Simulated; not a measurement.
**V_Li (site 1) (0) in a 72-atom cell of Li3As (P6_3/mmc)**

How does the lattice of Li3As (P6_3/mmc) respond to V_Li (site 1) at charge 0, and which states lie at the filling edge? The model is a cell of 72 host atoms with 1 Li taken out.

Main program and level: unnamed code; plane-wave PAW DFT, PBEsol; relaxation and single points of a defect supercell.

### 1. Set-up

The cell holds 71 atoms: 53 Li and 18 As. Cell: a = 12.987 Å, b = 12.987 Å, c = 7.729 Å, α = 90.0°, β = 90.0°, γ = 120.0°. It derives from Li3As (space group P6_3/mmc). Nearest the centre at fractional (0.556, 0.444, 0.415): Li36 at 2.56 Å, As39 at 2.59 Å, Li56 at 2.81 Å, As31 at 2.81 Å, As62 at 2.81 Å, Li64 at 2.81 Å, Li33 at 2.81 Å, As38 at 2.81 Å.

Coordinates:

```xyz
71
Lattice="12.9871 0.0000 0.0000 -6.4935 11.2472 0.0000 0.0000 0.0000 7.7292" Properties=species:S:1:pos:R:3 pbc="T T T"
Li    0.0000    0.0000    1.9323
Li    0.0000    0.0000    5.7969
Li    0.0000    2.4994    4.5188
Li    2.1645    1.2497    0.6542
Li    2.1645    1.2497    3.2104
Li    0.0000    2.4994    7.0750
As    0.0000    2.4994    1.9323
As    2.1645    1.2497    5.7969
Li   -2.1645    3.7491    1.9323
Li   -2.1645    3.7491    5.7969
Li   -2.1645    6.2484    4.5188
Li    0.0000    4.9987    0.6542
Li    0.0000    4.9987    3.2104
Li   -2.1645    6.2484    7.0750
As   -2.1645    6.2484    1.9323
As    0.0000    4.9987    5.7969
Li   -4.3290    7.4981    1.9323
Li   -4.3290    7.4981    5.7969
Li   -4.3290    9.9975    4.5188
Li   -2.1645    8.7478    0.6542
Li   -2.1645    8.7478    3.2104
Li   -4.3290    9.9975    7.0750
As   -4.3290    9.9975    1.9323
As   -2.1645    8.7478    5.7969
Li    4.3290    0.0000    1.9323
Li    4.3290    0.0000    5.7969
Li    4.3290    2.4994    4.5188
Li    6.4935    1.2497    0.6542
Li    6.4935    1.2497    3.2104
Li    4.3290    2.4994    7.0750
As    4.3290    2.4994    1.9323
As    6.4935    1.2497    5.7969
Li    2.1645    3.7491    1.9323
Li    2.1645    3.7491    5.7969
Li    2.1645    6.2484    4.5188
Li    4.3290    4.9987    0.6542
Li    2.1645    6.2484    7.0750
As    2.1645    6.2484    1.9323
As    4.3290    4.9987    5.7969
Li    0.0000    7.4981    1.9323
Li    0.0000    7.4981    5.7969
Li    0.0000    9.9975    4.5188
Li    2.1645    8.7478    0.6542
Li    2.1645    8.7478    3.2104
Li    0.0000    9.9975    7.0750
As    0.0000    9.9975    1.9323
As    2.1645    8.7478    5.7969
Li    8.6581    0.0000    1.9323
Li    8.6581    0.0000    5.7969
Li    8.6581    2.4994    4.5188
Li   10.8226    1.2497    0.6542
Li   10.8226    1.2497    3.2104
Li    8.6581    2.4994    7.0750
As    8.6581    2.4994    1.9323
As   10.8226    1.2497    5.7969
Li    6.4935    3.7491    1.9323
Li    6.4935    3.7491    5.7969
Li    6.4935    6.2484    4.5188
Li    8.6581    4.9987    0.6542
Li    8.6581    4.9987    3.2104
Li    6.4935    6.2484    7.0750
As    6.4935    6.2484    1.9323
As    8.6581    4.9987    5.7969
Li    4.3290    7.4981    1.9323
Li    4.3290    7.4981    5.7969
Li    4.3290    9.9975    4.5188
Li    6.4935    8.7478    0.6542
Li    6.4935    8.7478    3.2104
Li    4.3290    9.9975    7.0750
As    4.3290    9.9975    1.9323
As    6.4935    8.7478    5.7969
```

Screening for the image-charge correction: ε∞ = (7.53, 7.53, 7.64), ε0 = (12.05, 12.05, 12.20), computed on the host (DFPT, PBEsol).

The cell's shortest repeat is 7.7 Å.

Spin is on, and the cell's moment is fixed at 1 μB.

### 2. Relaxation, PBEsol

Each atom starts 0.03 Å or so off its site in a random direction: a symmetric start keeps its symmetry, and would miss off-centre moves and Jahn–Teller distortions. Forces are taken at the zone centre alone. The electron count is odd, so at least one spin is unpaired; this run locks the moment at 1 μB.

File q0_M1.relax/input.yaml:

```yaml
crystal:
  lattice:
    - [4.32903255, -3.0e-08, 0.0]
    - [-2.16451625, 3.74905217, 0.0]
    - [0.0, 0.0, 7.72919094]
  atoms:
    - { symbol: Li, position: [0.0, 0.0, 0.25] }
    - { symbol: Li, position: [0.0, 0.0, 0.75] }
    - { symbol: Li, position: [0.33333333, 0.66666667, 0.58463474] }
    - { symbol: Li, position: [0.66666667, 0.33333333, 0.08463474] }
    - { symbol: Li, position: [0.66666667, 0.33333333, 0.41536526] }
    - { symbol: Li, position: [0.33333333, 0.66666667, 0.91536526] }
    - { symbol: As, position: [0.33333333, 0.66666667, 0.25] }
    - { symbol: As, position: [0.66666667, 0.33333333, 0.75] }
  supercell: [3, 3, 1]
  defects: [{ vacancy: 36 }]
basis:
  ecutwfc: 420
  xc_grid: 2
hamiltonian:
  xc: pbesol
kpoints:
  mp_grid: { grid: [1, 1, 1] }
magnetization:
  spin_polarized: true
  initial_magnetization: 1
  spin_locking: { lock_magnetization: hard }
scf:
  occupations: { method: fixed }
  max_iter: 100
output:
  forces: true
  charged_corrections: { epsilon: [7.53, 7.53, 7.64], static_epsilon: [12.05, 12.05, 12.2] }
relax:
  f_tol: 0.02
  max_steps: 80
  random_displacement: { amplitude: 0.03, seed: 4368 }
checkpoint:
  write: "../q0_M1.relax.run"
  compress: false
  write_wavefunctions: true
  write_every: 100000
```

Started as:

```sh
$ dft run input.yaml --threads 4 --pin off --max-ram 6594MiB --backend cpu --events-out ev --progress --plain --runs-dir out
```

Numbers of over 12 decimals in the logs are rounded to 6 here.

The log of the run:

```text
[... repeated set-up lines and file paths are left out, and long positions are rounded to six places ...]
Engine: dft, aarch64-unknown-linux-gnu
Pseudopotentials: kind: paw
Pseudopotential: Li, paw, valence charge 3, recommended cutoff 420 eV (normal), Li.paw
Pseudopotential: As, paw, valence charge 15, recommended cutoff 420 eV (normal), As.paw
Functional definition: PBEsol
  exchange = pbesol_x
  correlation = pbesol_c
Crystal: 71 atoms, lattice volume = 1128.987 Å³
Basis set: ecut = 420 eV, 22093 PW (Γ), exchange–correlation on 180×180×108 points (8 copies of the dense FFT grid, shifted against one another)
Bands: 286, of which v1, the nominal top of the filled ones, is band 215 counted from 1 (214 counted from 0)
Symmetry: 1 space group operations
k-points: 1
Non-local potential: Li, projectors of the file, l = 0: 3, l = 1: 2, l = 2: 1
Non-local potential: As, projectors of the file, l = 0: 2, l = 1: 2, l = 2: 3, l = 3: 1
PAW form: soft (Blöchl's): semilocal exchange-correlation on the pseudo side does not see the compensation charge
PAW frozen core: As, regenerated for the run's functional, and the local potential with it (the file was generated under x = pbe(κ = 0.804, μ = 0.219515), c = pbe(β = 0.066725))
PAW one-centre angular grid: Li, 110 points (default); XC on 64 Gauss nodes
PAW one-centre angular grid: As, 590 points (default); XC on 64 Gauss nodes
Initial density: superposition of atomic densities (chi_scale 0.1, normalization cell, long waves kept (reshape's long-wave potential 0.07 eV rms))
Starting moments: Σ|m| = 1 μB on 71 of 71 sites
Initial wavefunctions: pseudopotential atomic-orbital guess
Functional: x = pbesol(κ = 0.804, μ = 0.123457), c = pbesol(β = 0.046)
iter 1 solved again at ethr=2.04e-3 eV; its pass at ethr=3.10e-3 eV (dr2=8.76e0 eV) is discarded
SCF iter   1: F=—  HF=-97441.049100 eV  |F-HF|=—  |Δ(HF+E_count)|=         —  Δρ=1.41e-2 (↑1.31e-2 ↓1.41e-2)  dr2=8.76e0  dr2_m=3.48e-2  M=1.000 μB ∫|m|=1.007 μB  β_m=0.30  ethr=2.04e-3  ⟨swp⟩=1.0  Hψ=2156  notcnv=0  defer=136
preconditioner: auto → Resta (q_TF=auto, 2.322 Å⁻¹)  ε∞=3.1  [insulator: Δε(μ)=0.028 eV  Ē_g=9.129 eV  n_scr=232 (ndim 8)  ℏωp=13.2 eV  f_vac=0.000  ε∞_Penn≈3.1]
spin=Collinear: Resta preconditioning applied to the charge; magnetization (m = ρ↑ − ρ↓) channel mixes plain (no charge-response kernel on spin).
SCF iter   2: F=—  HF=-97439.871311 eV  |F-HF|=—  |Δ(HF+E_count)|=    1.18e0  Δρ=1.05e-2 (↑9.87e-3 ↓1.05e-2)  dr2=5.03e0  dr2_m=1.68e-2  M=1.000 μB ∫|m|=1.019 μB  β_m=0.65  ethr=2.04e-3  ⟨swp⟩=1.0  Hψ=442  notcnv=0  defer=136
SCF iter   3: F=—  HF=-97438.826784 eV  |F-HF|=—  |Δ(HF+E_count)|=    1.04e0  Δρ=1.66e-3 (↑1.19e-3 ↓1.66e-3)  dr2=2.81e-1  dr2_m=2.68e-3  M=1.000 μB ∫|m|=1.118 μB  β_m=0.62  ethr=1.17e-3  ⟨swp⟩=2.0  Hψ=560  notcnv=0  defer=138
SCF iter   4: F=—  HF=-97438.804831 eV  |F-HF|=—  |Δ(HF+E_count)|=   2.20e-2  Δρ=1.67e-3 (↑6.58e-4 ↓1.67e-3)  dr2=8.38e-2  dr2_m=5.73e-3  M=1.000 μB ∫|m|=1.106 μB  β_m=0.67  ethr=6.55e-5  ⟨swp⟩=3.0  Hψ=787  notcnv=0  defer=139
SCF iter   5: F=—  HF=-97438.809582 eV  |F-HF|=—  |Δ(HF+E_count)|=   4.75e-3  Δρ=1.12e-3 (↑3.46e-4 ↓1.12e-3)  dr2=3.60e-2  dr2_m=2.68e-3  M=1.000 μB ∫|m|=1.113 μB  β_m=0.59  ethr=1.95e-5  ⟨swp⟩=2.0  Hψ=559  notcnv=0  defer=139
SCF iter   6: F=—  HF=-97438.809410 eV  |F-HF|=—  |Δ(HF+E_count)|=   1.72e-4  Δρ=5.38e-4 (↑1.65e-4 ↓5.38e-4)  dr2=7.54e-3  dr2_m=6.25e-4  M=1.000 μB ∫|m|=1.118 μB  β_m=0.64  ethr=8.39e-6  ⟨swp⟩=2.0  Hψ=532  notcnv=0  defer=139
SCF iter   7: F=—  HF=-97438.809654 eV  |F-HF|=—  |Δ(HF+E_count)|=   2.44e-4  Δρ=3.87e-4 (↑8.07e-5 ↓3.87e-4)  dr2=3.17e-3  dr2_m=3.67e-4  M=1.000 μB ∫|m|=1.123 μB  β_m=0.82  ethr=1.76e-6  ⟨swp⟩=1.5  Hψ=630  notcnv=0  defer=138
SCF iter   8: F=—  HF=-97438.809804 eV  |F-HF|=—  |Δ(HF+E_count)|=   1.50e-4  Δρ=7.59e-5 (↑2.97e-5 ↓7.59e-5)  dr2=3.82e-4  dr2_m=1.48e-5  M=1.000 μB ∫|m|=1.129 μB  β_m=0.75  ethr=7.39e-7  ⟨swp⟩=2.0  Hψ=550  notcnv=0  defer=139
SCF iter   9: F=—  HF=-97438.809760 eV  |F-HF|=—  |Δ(HF+E_count)|=   4.34e-5  Δρ=4.32e-5 (↑1.03e-5 ↓4.32e-5)  dr2=4.59e-5  dr2_m=4.99e-6  M=1.000 μB ∫|m|=1.131 μB  β_m=0.79  ethr=8.90e-8  ⟨swp⟩=2.0  Hψ=605  notcnv=0  defer=139
SCF iter  10: F=—  HF=-97438.809761 eV  |F-HF|=—  |Δ(HF+E_count)|=   2.05e-7  Δρ=1.02e-5 (↑3.52e-6 ↓1.02e-5)  dr2=2.23e-6  dr2_m=2.67e-7  M=1.000 μB ∫|m|=1.132 μB  β_m=0.74  ethr=2.33e-9  ⟨swp⟩=2.0  Hψ=1353  notcnv=0
SCF iter  11: F=—  HF=-97438.809760 eV  |F-HF|=—  |Δ(HF+E_count)|=   8.57e-8  Δρ=8.04e-6 (↑1.45e-6 ↓8.04e-6)  dr2=1.61e-6  dr2_m=1.64e-7  M=1.000 μB ∫|m|=1.132 μB  β_m=0.85  ethr=5.19e-10  ⟨swp⟩=3.0  Hψ=1260  notcnv=0
SCF iter  12: F=-97438.809760 eV  HF=-97438.809760 eV  |F-HF|=1.29e-7  |Δ(HF+E_count)|=   3.93e-8  Δρ=2.13e-6 (↑5.47e-7 ↓2.13e-6)  dr2=1.71e-7  dr2_m=1.04e-8  M=1.000 μB ∫|m|=1.132 μB  ethr=3.74e-10  ⟨swp⟩=3.0  Hψ=962  notcnv=0
SCF 1 converged in 12 iterations: F = -97438.809760 eV  dr2 = 1.71e-7
  greatest PAW one-centre occupation: 1.000 electrons in one spin orbital (limit 2), on the Li atom at site 47 (counted from 0), in its partial waves of l = 0
relax step   1: F+E_penalty+E_count = -97438.80976031 eV  Δ(F+E_penalty+E_count) = +0.000e0 eV  max|allowed force component| = 6.806e-1 eV/Å  Δτ_max = 0.0000 Å  (12 SCF iters, dr2 threshold 1.00e-5 eV, accepted)
[... the SCF cycles and remarks between the steps are left out from here to the last step ...]
relax step   2: F+E_penalty+E_count = -97439.30920477 eV  Δ(F+E_penalty+E_count) = -4.994e-1 eV  max|allowed force component| = 1.193e-1 eV/Å  Δτ_max = 0.1974 Å  (6 SCF iters, dr2 threshold 2.90e-5 eV, accepted)
relax step   3: F+E_penalty+E_count = -97439.39816828 eV  Δ(F+E_penalty+E_count) = -8.896e-2 eV  max|allowed force component| = 9.216e-2 eV/Å  Δτ_max = 0.2000 Å  (7 SCF iters, dr2 threshold 8.89e-7 eV, accepted)
relax step   4: F+E_penalty+E_count = -97439.42014980 eV  Δ(F+E_penalty+E_count) = -2.198e-2 eV  max|allowed force component| = 4.856e-2 eV/Å  Δτ_max = 0.0540 Å  (7 SCF iters, dr2 threshold 5.31e-7 eV, accepted)
relax step   5: F+E_penalty+E_count = -97439.42890026 eV  Δ(F+E_penalty+E_count) = -8.750e-3 eV  max|allowed force component| = 4.694e-2 eV/Å  Δτ_max = 0.0650 Å  (7 SCF iters, dr2 threshold 6.55e-7 eV, accepted)
relax step   6: F+E_penalty+E_count = -97439.42812939 eV  Δ(F+E_penalty+E_count) = +7.709e-4 eV  max|allowed force component| = 7.464e-2 eV/Å  Δτ_max = 0.0336 Å  (6 SCF iters, dr2 threshold 6.12e-7 eV, rejected (line search))
relax step   7: F+E_penalty+E_count = -97439.42846362 eV  Δ(F+E_penalty+E_count) = +4.366e-4 eV  max|allowed force component| = 3.867e-2 eV/Å  Δτ_max = 0.0168 Å  (6 SCF iters, rejected (line search))
relax step   8: F+E_penalty+E_count = -97439.43080719 eV  Δ(F+E_penalty+E_count) = -1.907e-3 eV  max|allowed force component| = 1.187e-2 eV/Å  Δτ_max = 0.0084 Å  (6 SCF iters, accepted)
SCF iter   1: F=—  HF=-97439.431467 eV  |F-HF|=—  |Δ(HF+E_count)|=         —  Δρ=2.03e-4 (↑1.73e-4 ↓2.03e-4)  dr2=1.08e-3  dr2_m=8.93e-6  M=1.000 μB ∫|m|=1.130 μB  β_m=0.30  ethr=2.97e-6  ⟨swp⟩=5.0  Hψ=925  notcnv=0  defer=138
SCF iter   2: F=—  HF=-97439.431351 eV  |F-HF|=—  |Δ(HF+E_count)|=   1.16e-4  Δρ=1.44e-4 (↑1.23e-4 ↓1.44e-4)  dr2=5.18e-4  dr2_m=4.44e-6  M=1.000 μB ∫|m|=1.130 μB  β_m=0.65  ethr=2.53e-7  ⟨swp⟩=1.0  Hψ=588  notcnv=0  defer=136
SCF iter   3: F=—  HF=-97439.431281 eV  |F-HF|=—  |Δ(HF+E_count)|=   6.98e-5  Δρ=1.29e-5 (↑1.17e-5 ↓1.29e-5)  dr2=9.76e-6  dr2_m=3.71e-8  M=1.000 μB ∫|m|=1.130 μB  β_m=0.70  ethr=1.21e-7  ⟨swp⟩=2.0  Hψ=560  notcnv=0  defer=135
SCF iter   4: F=—  HF=-97439.431440 eV  |F-HF|=—  |Δ(HF+E_count)|=   1.59e-4  Δρ=3.93e-6 (↑3.85e-6 ↓3.93e-6)  dr2=1.08e-6  dr2_m=2.17e-9  M=1.000 μB ∫|m|=1.130 μB  β_m=0.74  ethr=2.28e-9  ⟨swp⟩=2.5  Hψ=717  notcnv=0  defer=135
SCF iter   5: F=—  HF=-97439.431440 eV  |F-HF|=—  |Δ(HF+E_count)|=   5.32e-8  Δρ=1.55e-6 (↑1.42e-6 ↓1.55e-6)  dr2=1.34e-7  dr2_m=6.25e-10  M=1.000 μB ∫|m|=1.130 μB  β_m=0.73  ethr=2.51e-10  ⟨swp⟩=2.0  Hψ=760  notcnv=0  defer=135
SCF iter   6: F=-97439.431440 eV  HF=-97439.431440 eV  |F-HF|=4.13e-9  |Δ(HF+E_count)|=   1.09e-9  Δρ=6.47e-7 (↑5.85e-7 ↓6.47e-7)  dr2=1.49e-8  dr2_m=9.82e-11  M=1.000 μB ∫|m|=1.130 μB  ethr=2.33e-11  ⟨swp⟩=3.0  Hψ=1332  notcnv=0
SCF 9 converged in 6 iterations: F = -97439.431440 eV  dr2 = 1.49e-8
relax step   9: F+E_penalty+E_count = -97439.43143997 eV  Δ(F+E_penalty+E_count) = -6.328e-4 eV  max|allowed force component| = 3.767e-3 eV/Å  Δτ_max = 0.0107 Å  (6 SCF iters, accepted)
NSCF: frozen V_eff on 1 k-points
the band table was solved once a step of the walk had ended and its energy, with any forces and stress, was formed, with the checks that follow a solve (2397 applications of the Hamiltonian). They found nothing against the state; [...]
SCF converged after 6 iterations
Stability checked in part: among states of this total moment the steps that led to this state did not find it unstable. No probe was made; neither looks for a lower state of another moment (fixed_total_moment; see scf.lower_state_search)
Magnetization: 1.0000 μB (215.0000 up, 214.0000 down)
Absolute magnetization: 1.1243 μB (∫|ρ↑−ρ↓|, with the PAW one-centre terms)
Spin contamination: 0.0006 ħ² per cell (⟨S²⟩ above its minimum at these occupations)
Per-site moments (μB) at R_I (Å): [(0.00390636, 1.030393), (0.00425778, 1.022846), (0.000109287, 1.054111), [... 68 left out ...]
Free energy (F): -97439.431440 eV
Harris-Foulkes:  -97439.431440 eV  (|F-HF|=4.13e-9)
Internal energy: -97439.431440 eV  (E = F + TS)
E sigma→0 (E₀):  -97439.431440 eV
Fermi energy:    4.422933 (↑ 4.404663, ↓ 4.422933) eV
--- Per-component energies (eV) ---
  E_band       = -9526.386051
  E_kinetic    = 3061.512152
  E_local      = -45003.832047  (includes V_loc(G=0)·N_el)
  E_nonlocal   = -13777.464294
  E_hartree    = 22429.207163
  E_xc         = -1996.554852
  E_vxc        = -2181.119807  (∫ρ·V_xc dr)
  E_paw        = -33327.352425  (= ΣΔE_a)
  E_vpaw       = 3516.100509  (= ΣTr[D̂ρ^β])
  E_aug_tail   = 0.001008  (compensation charges beyond the density's cutoff)
  E_ewald      = -28842.343862
  E_core_change = 17.395716  (= ΣΔE_core)
  E_smearing   = -0.000000  (= −TS)
  E_closure    = 0.000000  (closes the sum)
  Σ components = -97439.431440   (vs F -97439.431440, Δ=0.00e0)
--- Forces (eV/Å), atoms counted from 1 ---
  atom   1  Li     0.00229820    -0.00107705    -0.00105421
  atom   2  Li    -0.00170100     0.00072604     0.00154676
  [... 24 atoms left out ...]
  atom  27  Li    -0.00242868     0.00022648    -0.00050595
  [... 3 atoms left out ...]
  atom  31  As     0.00065147     0.00061853     0.00187786
  [... 1 atom left out ...]
  atom  33  Li    -0.00137966    -0.00172151     0.00001526
  [... 2 atoms left out ...]
  atom  36  Li     0.00012956     0.00062857    -0.00019894
  [... 1 atom left out ...]
  atom  38  As    -0.00048768    -0.00028551    -0.00083206
  atom  39  As     0.00091249     0.00037173    -0.00357196
  [... 16 atoms left out ...]
  atom  56  Li     0.00316619    -0.00135180    -0.00056688
  [... 1 atom left out ...]
  atom  58  Li    -0.00015624     0.00081012    -0.00102026
  [... 3 atoms left out ...]
  atom  62  As    -0.00141464    -0.00041684     0.00376681
  [... 1 atom left out ...]
  atom  64  Li     0.00139052     0.00290008    -0.00030906
  [... 7 atoms left out ...]
  max |Σ_I F_I| component: 9.99e-6 eV/Å
--- Band table (eV) ---
  k-point 0 ↑: bands = ["-40.8985", "-40.8822", "-40.8701", "-40.8572", [... 278 left out ...] "11.0283", "11.0294", "11.0691", "11.0881"]
  k-point 0 ↓: bands = ["-40.8990", "-40.8830", "-40.8708", "-40.8580", [... 278 left out ...] "11.0442", "11.0483", "11.0890", "11.1052"]
--- Relaxed structure (9 steps of the walk, 7 accepted, 0 SCFs on fresh bases) ---
  F+E_penalty+E_count = -97439.43143997 eV   max|allowed force component| = 3.767e-3 eV/Å
  atoms:
    - { symbol: Li, position: [-5.656125505316875e-6, 0.000108, 0.253974] }
    - { symbol: Li, position: [-0.000114, 0.000673, 0.746214] }
    [... 24 atoms left out ...]
    - { symbol: Li, position: [0.461440, 0.254520, 0.569502] }
    [... 3 atoms left out ...]
    - { symbol: As, position: [0.440283, 0.212295, 0.242838] }
    [... 1 atom left out ...]
    - { symbol: Li, position: [0.338803, 0.336707, 0.264254] }
    [... 2 atoms left out ...]
    - { symbol: Li, position: [0.556271, 0.444357, 0.129684] }
    [... 1 atom left out ...]
    - { symbol: As, position: [0.440100, 0.560669, 0.240750] }
    - { symbol: As, position: [0.555500, 0.444639, 0.781374] }
    [... 16 atoms left out ...]
    - { symbol: Li, position: [0.663318, 0.336551, 0.266844] }
    [... 1 atom left out ...]
    - { symbol: Li, position: [0.745729, 0.539242, 0.570054] }
    [... 3 atoms left out ...]
    - { symbol: As, position: [0.788229, 0.560301, 0.243735] }
    [... 1 atom left out ...]
    - { symbol: Li, position: [0.663221, 0.661144, 0.264929] }
    [... 7 atoms left out ...]
```

Wall time 2.2 min (4 threads of Arm Neoverse V1, shared host); peak memory 2.1 GiB; 8.5 min of CPU time.

Relaxation path:

```tsv
step	energy less that of the first step (eV)	largest force component (eV/Å)
1	0.0000	0.6806
2	-0.4994	0.1193
3	-0.5884	0.0922
4	-0.6104	0.0486
5	-0.6191	0.0469
6	-0.6184	0.0746
7	-0.6187	0.0387
8	-0.6210	0.0119
9	-0.6217	0.0038
```

Relaxation steps 6, 7 were tried and not accepted.

The atoms that moved most (Å, from the sites as typed, ahead of the random displacement, the mean shift of all atoms taken out):

```tsv
atom	dx	dy	dz	length
Li58	-0.313	-0.185	-0.111	0.380
Li27	0.008	0.362	-0.116	0.380
Li35	0.306	-0.177	-0.124	0.374
Li36	0.007	-0.002	0.350	0.350
As39	-0.005	0.001	0.244	0.244
Li57	0.019	-0.009	0.206	0.207
Li65	0.004	0.010	0.194	0.195
Li34	-0.004	-0.007	0.192	0.192
```

The largest force component ends at 0.0038 eV/Å, within the tolerance of 0.02 eV/Å. The energy fell by 0.62 eV, counted from the randomly displaced start.

Neighbours of the ideal centre at the end:

```tsv
atom	distance (Å)
Li36	2.208
Li27	2.446
Li35	2.449
Li58	2.450
Li56	2.683
Li64	2.700
Li33	2.703
As39	2.829
```

[end of part 1 of 2]

[Logs are printed without paths, hosts, clocks, repeated set-up lines and the standing remarks that a program may print on its own settings, such as how far it seeks lower states.]

[Hosts, paths, dates, database ids (printed as entryN), source tags and the programs' standing remarks are cut or masked in the printed files.]

[A defect's name tells the site on which it was built; relaxed atoms can leave that site.]

[For some hosts the program warned that the k-mesh of the response run may be too coarse for force constants and the static dielectric constant; such warnings are not shown here.]
